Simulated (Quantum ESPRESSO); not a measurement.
# BN: the gap against the share of exact exchange

How does the gap of BN depend on the share of exact exchange in a hybrid functional?

Main program and level: Quantum ESPRESSO 7.5; DFT PBE, scalar-relativistic, plane waves, PseudoDojo norm-conserving pseudopotentials, table sr-pbe-0.4.1-standard, in the first sound run; inputs show where later runs differ.

## Step 1: The structure

The structure is cubic, space group F-43m (No. 216). Conventional cell: a = 3.626 Å, b = 3.626 Å, c = 3.626 Å, α = 90.00°, β = 90.00°, γ = 90.00°. B has 4 N at 1.57 Å nearest. N has 4 B at 1.57 Å nearest. Farther neighbours and most contacts between anions are not listed.

## Step 2: Ground state

The semilocal ground state, on a finer mesh, as the point of departure.

File scf.in:

```
&control
   calculation = 'scf'
   prefix = 'x'
   outdir = './tmp'
   pseudo_dir = './pseudo'
   tprnfor = .true.
   tstress = .true.
/
&system
   ibrav = 0
   nat = 2
   ntyp = 2
   ecutwfc = 84.0
   occupations = 'fixed'
   nbnd = 6
/
&electrons
   conv_thr = 1.0d-12
   mixing_beta = 0.7
   electron_maxstep = 100
/
ATOMIC_SPECIES
 B      10.8100  B.upf
 N      14.0070  N.upf
CELL_PARAMETERS angstrom
     0.000000000    1.813001000    1.813001000
     1.813001000    0.000000000    1.813001000
     1.813001000    1.813001000    0.000000000
ATOMIC_POSITIONS crystal
 B      0.000000000   0.000000000   0.000000000
 N      0.250000000   0.250000000   0.250000000
K_POINTS automatic
 12 12 12 0 0 0
```

Command:

```sh
$ OMP_NUM_THREADS=1 mpirun -n 4 pw.x -nk 4 -in scf.in > scf.out
```

Output:

```text
Program PWSCF v.7.5

     This program is part of the open-source Quantum ESPRESSO suite
     for quantum simulation of materials; please cite
         "P. Giannozzi et al., J. Phys.:Condens. Matter 21 395502 (2009);
         "P. Giannozzi et al., J. Phys.:Condens. Matter 29 465901 (2017);
         "P. Giannozzi et al., J. Chem. Phys. 152 154105 (2020);
     in publications or presentations arising from this work. More details at

     Message from routine setup:
     using ibrav=0 with symmetry is DISCOURAGED, use correct ibrav instead

     G-vector sticks info
     --------------------
     sticks:   dense  smooth     PW     G-vecs:    dense   smooth      PW
     Sum         547     547    163                 8363     8363    1459

     Using Slab Decomposition

     bravais-lattice index     =            0
     lattice parameter (alat)  =       4.8452  a.u.
     unit-cell volume          =      80.4305 (a.u.)^3
     number of atoms/cell      =            2
     number of atomic types    =            2
     number of electrons       =         8.00
     number of Kohn-Sham states=            6
     kinetic-energy cutoff     =      84.0000  Ry
     charge density cutoff     =     336.0000  Ry
     scf convergence threshold =      1.0E-12
     mixing beta               =       0.7000
     number of iterations used =            8  plain     mixing
     Exchange-correlation= PBE
                           (   1   4   3   4   0   0   0)

     celldm(1)=   4.845202  celldm(2)=   0.000000  celldm(3)=   0.000000
     celldm(4)=   0.000000  celldm(5)=   0.000000  celldm(6)=   0.000000

     crystal axes: (cart. coord. in units of alat)
               a(1) = (   0.000000   0.707107   0.707107 )
               a(2) = (   0.707107   0.000000   0.707107 )
               a(3) = (   0.707107   0.707107   0.000000 )

     reciprocal axes: (cart. coord. in units 2 pi/alat)
               b(1) = ( -0.707107  0.707107  0.707107 )
               b(2) = (  0.707107 -0.707107  0.707107 )
               b(3) = (  0.707107  0.707107 -0.707107 )

     PseudoPot. # 1 for B  read from file:
     ./pseudo/B.upf
     Pseudo is Norm-conserving + core correction, Zval =  3.0
     Using radial grid of 1534 points,  4 beta functions with:
                l(1) =   0
                l(2) =   0
                l(3) =   1
                l(4) =   1

     PseudoPot. # 2 for N  read from file:
     ./pseudo/N.upf
     Pseudo is Norm-conserving + core correction, Zval =  5.0
     Using radial grid of 1058 points,  4 beta functions with:
                l(1) =   0
                l(2) =   0
                l(3) =   1
                l(4) =   1

     atomic species   valence    mass     pseudopotential
     B                 3.00    10.81000     B ( 1.00)
     N                 5.00    14.00700     N ( 1.00)

     24 Sym. Ops. (no inversion) found

   Cartesian axes

     site n.     atom                  positions (alat units)
         1        B      tau(   1) = (   0.0000000   0.0000000   0.0000000  )
         2        N      tau(   2) = (   0.3535534   0.3535534   0.3535534  )

     number of k points=    72
                       cart. coord. in units 2pi/alat
        k(    1) = (   0.0000000   0.0000000   0.0000000), wk =   0.0011574
        k(    2) = (   0.0589256   0.0589256  -0.0589256), wk =   0.0092593
        k(    3) = (   0.1178511   0.1178511  -0.1178511), wk =   0.0092593
        k(    4) = (   0.1767767   0.1767767  -0.1767767), wk =   0.0092593
        k(    5) = (   0.2357023   0.2357023  -0.2357023), wk =   0.0092593
        k(    6) = (   0.2946278   0.2946278  -0.2946278), wk =   0.0092593
        k(    7) = (  -0.3535534  -0.3535534   0.3535534), wk =   0.0046296
        k(    8) = (   0.1178511   0.0000000  -0.0000000), wk =   0.0069444
        k(    9) = (   0.1767767   0.0589256  -0.0589256), wk =   0.0277778
        k(   10) = (   0.2357023   0.1178511  -0.1178511), wk =   0.0277778
        k(   11) = (   0.2946278   0.1767767  -0.1767767), wk =   0.0277778
        k(   12) = (   0.3535534   0.2357023  -0.2357023), wk =   0.0277778
        k(   13) = (  -0.2946278  -0.4124790   0.4124790), wk =   0.0277778
        k(   14) = (  -0.2357023  -0.3535534   0.3535534), wk =   0.0277778
        k(   15) = (  -0.1767767  -0.2946278   0.2946278), wk =   0.0277778
        k(   16) = (  -0.1178511  -0.2357023   0.2357023), wk =   0.0277778
[...]
k(   65) = (  -0.2357023  -0.4714045   0.7071068), wk =   0.0277778
        k(   66) = (  -0.1767767  -0.4124790   0.6481812), wk =   0.0555556
        k(   67) = (  -0.1178511  -0.3535534   0.5892557), wk =   0.0277778
        k(   68) = (  -0.1178511  -0.4714045   0.7071068), wk =   0.0277778
        k(   69) = (  -0.0589256  -0.4124790   0.6481812), wk =   0.0555556
        k(   70) = (   0.0000000  -0.3535534   0.5892557), wk =   0.0277778
        k(   71) = (  -0.7071068   0.2357023   0.0000000), wk =   0.0138889
        k(   72) = (  -0.7071068   0.3535534   0.0000000), wk =   0.0069444

     Dense  grid:     8363 G-vectors     FFT dimensions: (  30,  30,  30)

     Initial potential from superposition of free atoms

     starting charge       7.9997, renormalised to       8.0000
     Starting wfcs are    8 randomized atomic wfcs

     per-process dynamical memory:    10.8 Mb

     Self-consistent Calculation

     iteration #  1     ecut=    84.00 Ry     beta= 0.70
     Davidson diagonalization with overlap
     ethr =  1.00E-02,  avg # of iterations =  3.3

     total energy              =     -26.74400951 Ry
     estimated scf accuracy    <       0.21077780 Ry

     iteration #  2     ecut=    84.00 Ry     beta= 0.70
     Davidson diagonalization with overlap
     ethr =  2.63E-03,  avg # of iterations =  2.0

     total energy              =     -26.79538910 Ry
     estimated scf accuracy    <       0.06266848 Ry

     iteration #  3     ecut=    84.00 Ry     beta= 0.70
     Davidson diagonalization with overlap
     ethr =  7.83E-04,  avg # of iterations =  1.2

     total energy              =     -26.80448272 Ry
     estimated scf accuracy    <       0.00140407 Ry

     iteration #  4     ecut=    84.00 Ry     beta= 0.70
     Davidson diagonalization with overlap
     ethr =  1.76E-05,  avg # of iterations =  6.0

     total energy              =     -26.80527539 Ry
     estimated scf accuracy    <       0.00135723 Ry

     iteration #  5     ecut=    84.00 Ry     beta= 0.70
     Davidson diagonalization with overlap
     ethr =  1.70E-05,  avg # of iterations =  2.0

     total energy              =     -26.80560618 Ry
     estimated scf accuracy    <       0.00001520 Ry

[...]
total energy              =     -26.80561293 Ry
     estimated scf accuracy    <          2.7E-10 Ry

     iteration # 11     ecut=    84.00 Ry     beta= 0.70
     Davidson diagonalization with overlap
     ethr =  3.35E-12,  avg # of iterations =  1.0

     total energy              =     -26.80561293 Ry
     estimated scf accuracy    <          7.1E-11 Ry

     iteration # 12     ecut=    84.00 Ry     beta= 0.70
     Davidson diagonalization with overlap
     ethr =  8.89E-13,  avg # of iterations =  2.1

     total energy              =     -26.80561293 Ry
     estimated scf accuracy    <          6.7E-12 Ry

     iteration # 13     ecut=    84.00 Ry     beta= 0.70
     Davidson diagonalization with overlap
     ethr =  1.00E-13,  avg # of iterations =  1.2

     End of self-consistent calculation

          k = 0.0000 0.0000 0.0000 (  1037 PWs)   bands (ev):

    -9.0968  11.0110  11.0110  11.0110  19.8434  19.8434

          k = 0.0589 0.0589-0.0589 (  1028 PWs)   bands (ev):

    -8.9291  10.1076  10.8321  10.8321  20.0367  20.1135

          k = 0.1179 0.1179-0.1179 (  1025 PWs)   bands (ev):

    -8.4321   8.0260  10.3964  10.3964  20.3264  20.7426

          k = 0.1768 0.1768-0.1768 (  1041 PWs)   bands (ev):

    -7.6294   5.5788   9.8923   9.8923  20.6148  21.3486

          k = 0.2357 0.2357-0.2357 (  1044 PWs)   bands (ev):

    -6.5841   3.2075   9.4616   9.4616  20.8696  21.6685

          k = 0.2946 0.2946-0.2946 (  1038 PWs)   bands (ev):

    -5.4864   1.2668   9.1807   9.1807  21.0408  21.7398

          k =-0.3536-0.3536 0.3536 (  1056 PWs)   bands (ev):

    -4.9178   0.4103   9.0839   9.0839  21.1003  21.7365

          k = 0.1179 0.0000-0.0000 (  1014 PWs)   bands (ev):

    -8.8733  10.4199  10.4700  10.4700  19.4961  20.5682

          k = 0.1768 0.0589-0.0589 (  1029 PWs)   bands (ev):

    -8.4862   8.7289   9.9210  10.3552  19.5356  21.1147

          k = 0.2357 0.1179-0.1179 (  1037 PWs)   bands (ev):

    -7.7849   6.4268   9.3839   9.9440  19.9926  21.5033

          k = 0.2946 0.1768-0.1768 (  1048 PWs)   bands (ev):

    -6.8155   4.0518   8.9863   9.4143  20.4577  21.7818

          k = 0.3536 0.2357-0.2357 (  1046 PWs)   bands (ev):

    -5.7086   1.9580   8.7898   8.9242  20.7804  21.8732

          k =-0.2946-0.4125 0.4125 (  1049 PWs)   bands (ev):

    -4.8778   0.6616   8.5684   8.8129  21.0355  21.8484

          k =-0.2357-0.3536 0.3536 (  1045 PWs)   bands (ev):

    -5.0764   0.9545   8.4015   9.0457  21.2929  21.7765

          k =-0.1768-0.2946 0.2946 (  1045 PWs)   bands (ev):

    -6.0777   2.6016   8.4519   9.4534  21.3570  21.7860

          k =-0.1179-0.2357 0.2357 (  1050 PWs)   bands (ev):

    -7.1638   4.8247   8.7272   9.9716  21.1027  21.3624

          k =-0.0589-0.1768 0.1768 (  1030 PWs)   bands (ev):

[...]
k =-0.0000-0.1179 0.1179 (  1025 PWs)   bands (ev):

[...]
k = 0.2357 0.0000-0.0000 (  1022 PWs)   bands (ev):

[...]
k = 0.2946 0.0589-0.0589 (  1035 PWs)   bands (ev):

[...]
k = 0.3536 0.1179-0.1179 (  1044 PWs)   bands (ev):

[...]
k = 0.4125 0.1768-0.1768 (  1044 PWs)   bands (ev):

[...]
k =-0.2357-0.4714 0.4714 (  1051 PWs)   bands (ev):

[...]
k =-0.1768-0.4125 0.4125 (  1055 PWs)   bands (ev):

[...]
k =-0.1179-0.3536 0.3536 (  1051 PWs)   bands (ev):

[...]
k =-0.0589-0.2946 0.2946 (  1048 PWs)   bands (ev):

[...]
k = 0.0000-0.2357 0.2357 (  1041 PWs)   bands (ev):

[...]
k = 0.3536 0.0000 0.0000 (  1022 PWs)   bands (ev):

[...]
k = 0.4125 0.0589-0.0589 (  1039 PWs)   bands (ev):

[...]
k = 0.4714 0.1179-0.1179 (  1048 PWs)   bands (ev):

[...]
k =-0.1768-0.5303 0.5303 (  1051 PWs)   bands (ev):

[...]
k =-0.1179-0.4714 0.4714 (  1052 PWs)   bands (ev):

[...]
k =-0.0589-0.4125 0.4125 (  1054 PWs)   bands (ev):

[...]
k = 0.0000-0.3536 0.3536 (  1049 PWs)   bands (ev):

[...]
k = 0.4714 0.0000-0.0000 (  1030 PWs)   bands (ev):

[...]
k = 0.5303 0.0589-0.0589 (  1043 PWs)   bands (ev):

[...]
k =-0.1179-0.5893 0.5893 (  1046 PWs)   bands (ev):

[...]
k =-0.0589-0.5303 0.5303 (  1044 PWs)   bands (ev):

[...]
k = 0.5893 0.0000-0.0000 (  1042 PWs)   bands (ev):

[...]
k = 0.0000-0.5893 0.5893 (  1037 PWs)   bands (ev):

[...]
k =-0.7071 0.0000 0.0000 (  1034 PWs)   bands (ev):

[...]
k = 0.2357 0.1179 0.0000 (  1024 PWs)   bands (ev):

[...]
k = 0.2946 0.1768-0.0589 (  1042 PWs)   bands (ev):

[...]
k = 0.3536 0.2357-0.1179 (  1045 PWs)   bands (ev):

[...]
k = 0.3536 0.1179 0.0000 (  1040 PWs)   bands (ev):

[...]
k = 0.4125 0.1768-0.0589 (  1046 PWs)   bands (ev):

[...]
k = 0.0000-0.2357 0.3536 (  1049 PWs)   bands (ev):

[...]
k = 0.4714 0.1179-0.0000 (  1044 PWs)   bands (ev):

[...]
k =-0.1179-0.5893 0.7071 (  1049 PWs)   bands (ev):

[...]
k =-0.0589-0.5303 0.6482 (  1047 PWs)   bands (ev):

[...]
k =-0.0000-0.4714 0.5893 (  1054 PWs)   bands (ev):

[...]
k =-0.7071 0.1179-0.0000 (  1054 PWs)   bands (ev):

[...]
k =-0.2357-0.4714 0.7071 (  1044 PWs)   bands (ev):

[...]
k =-0.1768-0.4125 0.6482 (  1049 PWs)   bands (ev):

[...]
k =-0.1179-0.3536 0.5893 (  1054 PWs)   bands (ev):

[...]
k =-0.1179-0.4714 0.7071 (  1049 PWs)   bands (ev):

    -3.8992   3.0332   5.0219   5.7912  19.0719  23.1102

          k =-0.0589-0.4125 0.6482 (  1052 PWs)   bands (ev):

    -3.4392   2.9663   4.1948   5.5484  19.9502  23.9979

          k = 0.0000-0.3536 0.5893 (  1050 PWs)   bands (ev):

    -3.5818   2.9658   4.0103   6.0231  20.5083  23.3972

          k =-0.7071 0.2357 0.0000 (  1050 PWs)   bands (ev):

    -3.3398   2.8818   4.8746   4.9241  18.8063  23.0441

          k =-0.7071 0.3536 0.0000 (  1048 PWs)   bands (ev):

    -3.2587   3.4715   4.1196   4.5737  20.6166  24.2456

     highest occupied, lowest unoccupied level (ev):    11.0110   15.5334

!    total energy              =     -26.80561293 Ry
     estimated scf accuracy    <          7.1E-13 Ry

     The total energy is the sum of the following terms:
     one-electron contribution =       4.58470450 Ry
     hartree contribution      =       3.60099899 Ry
     xc contribution           =      -8.73045362 Ry
     ewald contribution        =     -26.26086280 Ry

     convergence has been achieved in  13 iterations

     Forces acting on atoms (cartesian axes, Ry/au):

     atom    1 type  1   force =     0.00000000    0.00000000   -0.00000000
     atom    2 type  2   force =    -0.00000000    0.00000000   -0.00000000

     Total force =     0.000000     Total SCF correction =     0.000000

     Computing stress (Cartesian axis) and pressure

          total   stress  (Ry/bohr**3)                   (kbar)     P=       -7.98
  -0.00005422   0.00000000  -0.00000000           -7.98        0.00       -0.00
   0.00000000  -0.00005422   0.00000000            0.00       -7.98        0.00
  -0.00000000   0.00000000  -0.00005422           -0.00        0.00       -7.98

     Writing all to output data dir ./tmp/x.save/ :
     XML data file, charge density, pseudopotentials, collected wavefunctions

   JOB DONE.
```

It took 3.6 s on 4 MPI ranks of Arm Neoverse V1, shared host; peak memory 0.08 GiB; 14 s of CPU time.

Numbers from this step:

- free energy: -364.7089 eV
- energy per atom: -182.3545 eV
- volume per atom: 5.959 Å³
- pressure: -0.798 GPa
- gap on the ground-state mesh: 4.522 eV

At this level the gap is 4.52 eV on the k-mesh of the self-consistent run, which can miss the band edges.

[end of part 1 of 3]

[Launcher and loader lines and one remark on files are left out of these logs.]

[Logs are printed without paths, hosts, clocks, repeated set-up lines and the standing remarks that a program may print on its own settings, such as how far it seeks lower states.]

[Hosts, paths, dates, database ids (printed as entryN), source tags and the programs' standing remarks are cut or masked in the printed files.]
